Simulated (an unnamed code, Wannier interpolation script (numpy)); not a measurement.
# Strain and the Hall conductivities of AgPd

How sensitive is the Hall response of AgPd to the lattice?

Program: the unnamed code. Level of theory: PBE, plane waves, spinors with spin–orbit coupling; Wannier interpolation. Results are calculated unless marked as measured.

### Step 1. The starting structure

The structure is hexagonal, space group P-6m2 (No. 187). Conventional cell: a = 2.814 Å, b = 2.814 Å, c = 4.679 Å, α = 90.00°, β = 90.00°, γ = 120.00°. Nearest to Ag lie 6 Ag at 2.81 Å and 6 Pd at 2.85 Å. Pd has 6 Pd at 2.81 Å and 6 Ag at 2.85 Å nearest. Farther neighbours are not listed.

The cell is taken from the Materials Project. The cell comes from a database of computed structures and need not be a phase that has been made.

### Step 2. Self-consistent run, the unnamed code

Without spin–orbit coupling the spin Hall conductivity of a non-magnetic crystal vanishes, so the run uses two-component states. It also sets the energy scale for the windows of the Wannier step. A path through the zone is solved too, as a test for the model.

Input file input.yaml:

```yaml
crystal:
  lattice:
    - [2.8140808407, 0.0, 0.0]
    - [-1.4070404204, 2.4370654964, 0.0]
    - [0.0, 0.0, 4.67899081]
  atoms:
    - { symbol: Ag, position: [0.0, 0.0, 0.5] }
    - { symbol: Pd, position: [0.66666667, 0.33333333, 0.0] }
kpoints:
  mp_grid: { grid: [9, 9, 5] }
  band_path:
    path:
      - [0.0, 0.0, 0.0]
      - [0.5, 0.0, 0.0]
      - [0.3333333333, 0.3333333333, 0.0]
      - [0.0, 0.0, 0.0]
      - [0.0, 0.0, 0.5]
      - [0.5, 0.0, 0.5]
    npoints: 15
scf:
  occupations: { method: fermi_dirac, width: 0.05 }
  n_extra_bands: 17
  max_iter: 120
hamiltonian:
  xc: pbe
magnetization:
  noncollinear: true
  spin_orbit: true
output:
  write_bands: true
  eigenvalues: true
checkpoint:
  write: ck
```

The run is started by

```
> dft run input.yaml --threads 2 --pin off --max-ram 5120MiB --backend cpu --events-out ev --progress --plain --runs-dir out
```

Numbers of over 12 decimals in the logs are rounded to 6 here.

Log:

```text
scf.n_extra_bands = 17 over 37 filled bands (N_el = 37.0): the run solves 54 bands
Engine: dft, aarch64-unknown-linux-gnu
Pseudopotentials: kind: paw_fr
Pseudopotential: Ag, paw_fr, valence charge 19, recommended cutoff 420 eV (normal), Ag.paw#standard-fr
Pseudopotential: Pd, paw_fr, valence charge 18, recommended cutoff 420 eV (normal), Pd.paw#standard-fr
Functional definition: PBE
[...]
k-point 0: bands = [... 33 lower, 15.9751, 17.2348, 17.2348, 17.4654, 17.4654, 18.3973, 18.3973, 23.3905, ... 13 higher]
  k-point 1: bands = [... 33 lower, 16.0473, 17.0161, 17.0161, 17.2846, 17.2846, 17.4369, 17.4579, 25.2687, ... 13 higher]
  k-point 2: bands = [... 33 lower, 15.9321, 16.1832, 16.1832, 17.2147, 17.2147, 17.3988, 17.4136, 28.7326, ... 13 higher]
  k-point 35: bands = [... 33 lower, 16.5417, 17.3061, 17.3381, 23.0984, 23.2366, 23.9514, 24.0032, 24.4275, ... 13 higher]
[key lines of the parts left out:]
SCF converged after 10 iterations
Magnetization: |M| = 0.0000 μB,  M = (+0.0000, +0.0000, +0.0000) μB
Free energy (F): -14567.940776 eV
Fermi energy:    18.054385 eV
```

Elapsed: 17 s, on 2 threads of Arm Neoverse V1, shared host; peak memory 0.47 GiB; 33 s of CPU time.

Read from the output:

* Fermi energy: 18.05 eV

The run, held to time reversal, converged; its Fermi energy lies at 18.05 eV on this program's zero.

### Step 3. Wannier functions

Hall sums need up to millions of k-points, far too many to solve directly. Wannier functions carry the Hamiltonian from a coarse mesh to any point. States in the frozen window are kept exactly on the mesh, and the wide outer window gives the s and p orbitals states to project on.

Trial orbitals: Ag 5s, Ag 5p, Ag 4d, Pd 5s, Pd 5p and Pd 4d (36 spinor functions). The windows are counted from the Fermi energy of the run before: outer to 39.1 eV above it, frozen to 3.0 eV.

input.yaml, the sections that differ from step 2:

```yaml
kpoints:
  mp_grid: { grid: [9, 9, 5] }
checkpoint:
  read: ck
output:
  wannier:
    kmesh: [6, 6, 3]
    projections:
      - { species: Ag, l: s, shell: 5 }
      - { species: Ag, l: p, shell: 5 }
      - { species: Ag, l: d, shell: 4 }
      - { species: Pd, l: s, shell: 5 }
      - { species: Pd, l: p, shell: 5 }
      - { species: Pd, l: d, shell: 4 }
    seedname: w
    disentanglement: { window: [10.65, 57.16], frozen_window: [10.65, 21.05] }
# crystal, scf, hamiltonian, magnetization: as in step 2
```

Log:

```text
Ag: the file doesn't list 5p, so it is added from the neutral free atom; the dataset's partial waves leave at most 1.1e-2 of an orbital's norm unspanned inside its sphere
Pd: the file doesn't list 5s, so it is added from the neutral free atom; the dataset's partial waves leave at most 7.1e-5 of an orbital's norm unspanned inside its sphere
[...]
k-point 0: bands = [... 33 lower, 15.9751, 17.2348, 17.2348, 17.4654, 17.4654, 18.3973, 18.3973, 23.3905, ... 13 higher]
  k-point 1: bands = [... 33 lower, 16.0472, 17.0161, 17.0161, 17.2846, 17.2846, 17.4369, 17.4579, 25.2687, ... 13 higher]
  k-point 2: bands = [... 33 lower, 15.9321, 16.1832, 16.1832, 17.2147, 17.2147, 17.3988, 17.4136, 28.7326, ... 13 higher]
  k-point 35: bands = [... 33 lower, 16.5417, 17.3061, 17.3381, 23.0984, 23.2366, 23.9514, 24.0032, 24.4275, ... 13 higher]
[key lines of the parts left out:]
SCF converged after 3 iterations
Magnetization: |M| = 0.0000 μB,  M = (+0.0000, +0.0000, +0.0000) μB
Free energy (F): -14567.940776 eV
Fermi energy:    18.054372 eV
```

The job ended after 38 s (2 threads; peak memory 0.9 GiB).

The run wrote the overlaps, projections and energies for the next step.

### Step 4. Sums over the zone

The spin Berry curvature peaks sharply where spin–orbit coupling splits states near the Fermi energy, so the sum is repeated on finer meshes, and a temperature smooths the occupation step.

A script picks the subspace from the projections, lowers the spread by a short descent, and takes spin and orbital operators from the orthonormalised projections. Pairs of states closer than 0.02 eV are damped in the spin and orbital sums (the key broadening serves the optics alone). Meshes are rounded to multiples of the Wannier mesh, and the results are averaged over the point group, which imposes its zeros and equalities. The tops of the windows are set anew from the energies on the Wannier mesh. 

Input file berry.in:

```
seed = w
model = projections
fermi_energy = 18.05438
temperature = 300
threads = 2
electrons = 21
meshes = 24 24 12  48 48 24  72 72 36
reduce_mesh = true
outer_window = 10.65 56.43
frozen_window = 10.65 21.05
subspace_iterations = 15
spread_steps = 150
start = atomic
broadening = 0.2
plane = -0.5 -0.5 -0.0  1 0 0  0 1 0
plane_points = 61
node_window = 0.2
node_mesh = 14
bands_file = bands.tsv
path = 0 0 0  0.5 -0 0  0.33333333 0.33333333 0  0 0 0  0 0 0.5  0.5 -0 0.5
check_window = 1.5
```

The run is started by

```
> python berry.py berry.in
```

Log:

```text
Wannier interpolation of Berry-phase quantities

 bands 86, functions 36, k-points 108 (6 6 3), neighbours 8
 states in the outer window: 62 to 69; frozen: 20 to 24
 subspace: Omega_I = 27.1057 A^2 after 15 iterations; least singular value of the projections 5.17e-02; spread descent 150 steps; share on the trial orbitals 0.9905
 total spread 35.5319 A^2
   n      centre (A)                     spread (A^2)
   1    0.2482   -0.4620    1.9896     1.0709
   2    0.2870   -0.4715    2.0655     1.1116
   3    0.1046   -0.3642    2.7747     1.0303
   4    0.0481   -0.3255    2.7539     0.9583
   5   -0.5994   -0.2830    2.1932     1.1031
   6   -0.5646   -0.3235    2.1643     1.2135
[...]
sums are averaged over 24 operations of the point group (12 with time reversal)
 Fermi level of the model for 21 electrons at 300 K: 18.0126 eV (-42 meV from the typed one)

 bands on the path within 1.5 eV of the Fermi level: miss against the run's own, r.m.s. 8.3 meV, largest 61 meV (801 levels)
 model ready after 47 s

 anomalous Hall conductivity at the Fermi level (S/cm)
   mesh            T = 0: yz          zx          xy    |  T: yz          zx          xy       seconds   points summed
   24   24   12          0.0         0.0         0.0  |         0.0         0.0         0.0      15.8      6912
   48   48   24          0.0         0.0         0.0  |         0.0         0.0         0.0       9.2      5400
   72   72   36          0.0         0.0         0.0  |         0.0         0.0         0.0      22.0     14364
 mesh 24 24 12: spin Hall z:xy x:yz y:zx     696.0     532.4     584.1; orbital   -1276.9   -2097.7   -1563.0; Nernst   0.000   0.000   0.000
 mesh 48 48 24: spin Hall z:xy x:yz y:zx     831.2     552.4     539.8; orbital   -1699.3   -1994.4   -1656.5; Nernst   0.000   0.000   0.000
 mesh 72 72 36: spin Hall z:xy x:yz y:zx     914.7     529.9     527.5; orbital   -1553.6   -2104.2   -1621.7; Nernst   0.000   0.000   0.000
 largest part removed by the averaging on the shifted mesh 24 24 12 (noise of model and mesh): ahc 29, shc 174, ohc 389

 at the Fermi level, T = 300 K: states below 21.000, density of states 1.096 /eV a cell
[...]
plasma energies xx yy zz (eV):    6.394    6.394    5.499
[...]
spin Hall conductivity ((hbar/e) S/cm); rows current, columns field
   x         0.0        0.0        0.0
             0.0        0.0      529.9
             0.0     -527.5        0.0
   y         0.0        0.0     -529.9
             0.0        0.0        0.0
           527.5        0.0        0.0
   z         0.0      914.7        0.0
          -914.7        0.0        0.0
             0.0        0.0        0.0
 orbital (atom-centred) Hall conductivity ((hbar/e) S/cm); rows current, columns field
   x         0.0        0.0        0.0
             0.0        0.0    -2104.2
             0.0     1621.7        0.0
   y         0.0        0.0     2104.2
             0.0        0.0        0.0
         -1621.7        0.0        0.0
   z         0.0    -1553.6        0.0
          1553.6        0.0        0.0
             0.0        0.0        0.0
[...]
curvature map on 61 x 61 points: largest |Omega| x y z (A^2)       14.9       95.6      325.8

 touching points of neighbouring bands within 0.2 eV: 21 found (5 s; the search isn't exhaustive)
    k (fractional)              lower band  E-EF (eV)  Chern number
  -0.0697   0.0071  -0.1883       23       0.013 line or unresolved
   0.0630  -0.1326   0.2608       23       0.092 line or unresolved
   0.5000   0.0000   0.0000       19       0.143 line or unresolved
   0.0000  -0.5000   0.0000       19       0.143 line or unresolved
  -0.4839   0.0003   0.4965       19       0.139 line or unresolved
   0.4671   0.4645   0.3165       19      -0.170 line or unresolved
   0.0692   0.4675   0.3218       19      -0.179 line or unresolved
   0.0010  -0.4118  -0.3387       19      -0.087 line or unresolved
   0.4665   0.0717   0.3164       19      -0.195 line or unresolved
   0.4697   0.4623  -0.3231       19      -0.169 line or unresolved
  -0.4053  -0.0002  -0.4160       19      -0.093 line or unresolved
   0.4111  -0.4108  -0.3728       19      -0.075 line or unresolved
  -0.4098   0.4097   0.3554       19      -0.089 line or unresolved
   0.5000  -0.5000   0.0000       19       0.143 line or unresolved
  -0.4695   0.4699  -0.0054       19       0.114 line or unresolved
  -0.3442   0.3227  -0.4984       22       0.093       -1
   0.0317  -0.3480  -0.4986       22       0.121       -1
   0.3217  -0.3448   0.4989       22       0.094       +1
  -0.3286  -0.0180  -0.4992       22       0.125       +1
  -0.3447   0.0178  -0.4990       22       0.105 line or unresolved
  -0.0256  -0.3236  -0.4990       22       0.139       +1

 done after 106 s
```

Elapsed: 1.8 min, on 2 threads; peak memory 0.53 GiB.

Counting electrons on the dense mesh moves the Fermi energy by -42 meV from the typed one; the mesh and smearing of the self-consistent run and the miss of the model all enter. All sums of the script use the moved value.

The model follows the run's bands within 1.5 eV of the Fermi energy to 8.3 meV r.m.s. and 61 meV at worst, inside the 50 and 400 meV that were set as limits.

On the meshes from coarse to fine the spin Hall component z:xy at 300 K reads 696, 831 and 915 (hbar/e) S/cm. The last step changes it by about 9 %, in the same direction as the step before and not much less, so it is still drifting.

T = 300 K, mesh [72, 72, 36]. Table of spin Hall conductivity by shift of the Fermi energy, zero at the neutral filling; values in (hbar/e) S/cm:

```csv
shift of the Fermi energy (eV),z:xy,x:yz,y:zx
-1.50,154,-68.9,864
-1.40,134,-76.8,1035
-1.35,76.4,-185,1095
-1.25,-122,-155,995
-1.20,-79.6,-23.8,859
-1.10,424,422,602
-1.00,680,924,540
-0.95,462,802,432
-0.85,39.3,727,352
-0.75,192,666,633
-0.70,396,710,629
-0.60,796,365,420
-0.55,772,331,443
-0.45,755,354,500
-0.35,700,388,491
-0.30,779,395,479
-0.20,902,468,471
-0.10,1073,500,529
-0.05,1061,565,541
0.00,915,530,528
0.05,722,572,520
0.10,578,569,517
0.20,355,383,324
0.30,258,343,285
0.35,225,320,245
0.45,161,308,204
0.55,202,266,173
0.60,169,279,145
0.70,174,208,126
0.75,215,162,117
0.85,150,231,83.3
0.95,209,65.9,83.1
1.00,206,95.8,67.6
1.10,153,154,57.8
1.20,204,-31.5,61.2
1.25,166,36,40.8
1.35,156,21.1,52.8
1.40,181,-56.8,54.5
1.50,141,5.8,31.5
```

### Step 5. SCF on spinors, the unnamed code

The cell is changed (axial strain +0.080, counted from the unstrained cell), and the chain is run anew.

The cell differs from the one that the last finished run ended in (a 2.814 → 2.708 Å, b 2.814 → 2.708 Å, c 4.679 → 5.053 Å).

input.yaml, the sections that differ from step 3:

```yaml
crystal:
  lattice:
    - [2.70785055, 0.0, 0.0]
    - [-1.35392528, 2.34506737, 0.0]
    - [0.0, 0.0, 5.05331007]
  atoms:
    - { symbol: Ag, position: [0.0, 0.0, 0.5] }
    - { symbol: Pd, position: [0.66666667, 0.33333333, 0.0] }
kpoints:
  mp_grid: { grid: [9, 9, 4] }
  band_path:
    path:
      - [0.0, 0.0, 0.0]
      - [0.4999999994, -5.0e-10, 0.0]
      - [0.333333333, 0.3333333332, 0.0]
      - [0.0, 0.0, 0.0]
      - [0.0, 0.0, 0.5]
      - [0.4999999994, -5.0e-10, 0.5]
    npoints: 15
output:
  write_bands: true
  eigenvalues: true
checkpoint:
  write: ck
# scf, hamiltonian, magnetization: as in step 3
```

The run is started by

```
> dft run input.yaml --threads 2 --pin off --max-ram 5120MiB --backend cpu --events-out ev --progress --plain --runs-dir out
```

Log:

```text
[...]
Crystal: 2 atoms, lattice volume = 32.089 Å³
Basis set: ecut = 420 eV, 647 PW (Γ)
Bands: 54, of which v1, the nominal top of the filled ones, is band 37 counted from 1 (36 counted from 0)
Symmetry: 12 space group operations + 12 with time reversal
[...]
k-points: 36 of 324 (time reversal used)
Projection manifold: j_resolved (fully-relativistic pseudo-atomic orbitals)
[...]
k-point 0: bands = [... 33 lower, 15.8211, 17.4000, 17.4000, 17.6128, 17.6128, 17.6335, 17.6335, 21.8747, ... 13 higher]
  k-point 1: bands = [... 33 lower, 15.8784, 16.0676, 16.0676, 17.4032, 17.4032, 17.6151, 17.6219, 24.2070, ... 13 higher]
  k-point 2: bands = [... 33 lower, 15.6729, 15.9372, 15.9372, 17.3899, 17.3899, 17.6019, 17.6019, 27.9777, ... 13 higher]
  k-point 35: bands = [... 33 lower, 16.4713, 17.3164, 17.3537, 23.7218, 23.8664, 24.8470, 24.8732, 25.1463, ... 13 higher]
[key lines of the parts left out:]
SCF converged after 10 iterations
Magnetization: |M| = 0.0000 μB,  M = (+0.0000, +0.0000, +0.0000) μB
Free energy (F): -14567.791377 eV
Fermi energy:    17.962007 eV
```

Run time: 16 s. Hardware: 2 threads; peak memory 0.47 GiB; 32 s of CPU time.

This step gave:

| Item | Value |
| --- | --- |
| Fermi energy | 17.96 eV |

The run, held to time reversal, converged; its Fermi energy lies at 17.96 eV on this program's zero.

### Step 6. The Wannier set

The Wannier step is made anew for this run.

Trial orbitals: Ag 5s, Ag 5p, Ag 4d, Pd 5s, Pd 5p and Pd 4d (36 spinor functions). The windows are counted from the Fermi energy of the run before: outer to 39.1 eV above it, frozen to 3.0 eV.

input.yaml, the sections that differ from step 5:

```yaml
kpoints:
  mp_grid: { grid: [9, 9, 4] }
checkpoint:
  read: ck
output:
  wannier:
    kmesh: [6, 6, 3]
    projections:
      - { species: Ag, l: s, shell: 5 }
      - { species: Ag, l: p, shell: 5 }
      - { species: Ag, l: d, shell: 4 }
      - { species: Pd, l: s, shell: 5 }
      - { species: Pd, l: p, shell: 5 }
      - { species: Pd, l: d, shell: 4 }
    seedname: w
    disentanglement:
      window: [10.59, 57.07]
      frozen_window: [10.59, 20.96]
      conv_tol: 1.0e-07
      mix: 1.0
    minimise: true
    conv_tol: 1.0e-05
    max_iter: 1500
    write_tb: true
# crystal, scf, hamiltonian, magnetization: as in step 5
```

Log:

```text
[...]
Crystal: 2 atoms, lattice volume = 32.089 Å³
Basis set: ecut = 420 eV, 647 PW (Γ)
Bands: 54, of which v1, the nominal top of the filled ones, is band 37 counted from 1 (36 counted from 0)
Symmetry: 12 space group operations + 12 with time reversal
[...]
k-points: 36 of 324 (time reversal used)
Projection manifold: j_resolved (fully-relativistic pseudo-atomic orbitals)
[...]
WARN: <dir> 722 periodic images of 570 elements of H(R) lie 4.88e-4 to 1.95e-3 Å beyond their element's nearest image, near the 9.77e-4 Å window within which an element is shared among its images; whether they share it moves the interpolated H(k) by 2.3e-2 eV (Frobenius norm, root mean square over the Brillouin zone); at the model's own mesh points H(k) does not change
[key lines of the parts left out:]
SCF converged after 3 iterations
Magnetization: |M| = 0.0000 μB,  M = (+0.0000, +0.0000, +0.0000) μB
Free energy (F): -14567.791377 eV
Fermi energy:    17.961978 eV
```

Wall time 61 s (2 threads); peak memory 0.9 GiB; 1.9 min of CPU time.

This step gave:

* gauge-invariant spread: 26.08 Å²
* total spread: 31.81 Å²
* line searches of the spread: 62
* subspace iterations: 285
* mean miss of frozen states between mesh points: 0.005609 eV

(Continued in part 2 of 2.)

[Logs and program files are shortened in this print: banners, set-up blocks, solver, clock and traceback lines can be left out without a mark of their own.]

[Logs are printed without paths, hosts, clocks, repeated set-up lines and the standing remarks that a program may print on its own settings, such as how far it seeks lower states.]

[Hosts, paths, dates, database ids (printed as entryN), source tags and the programs' standing remarks are cut or masked in the printed files.]

[Where a cell is said to come from a database of computed structures, the database is the Materials Project.]

[Lattice constants of own cells that a recipe calls measured were typed without a cited source.]
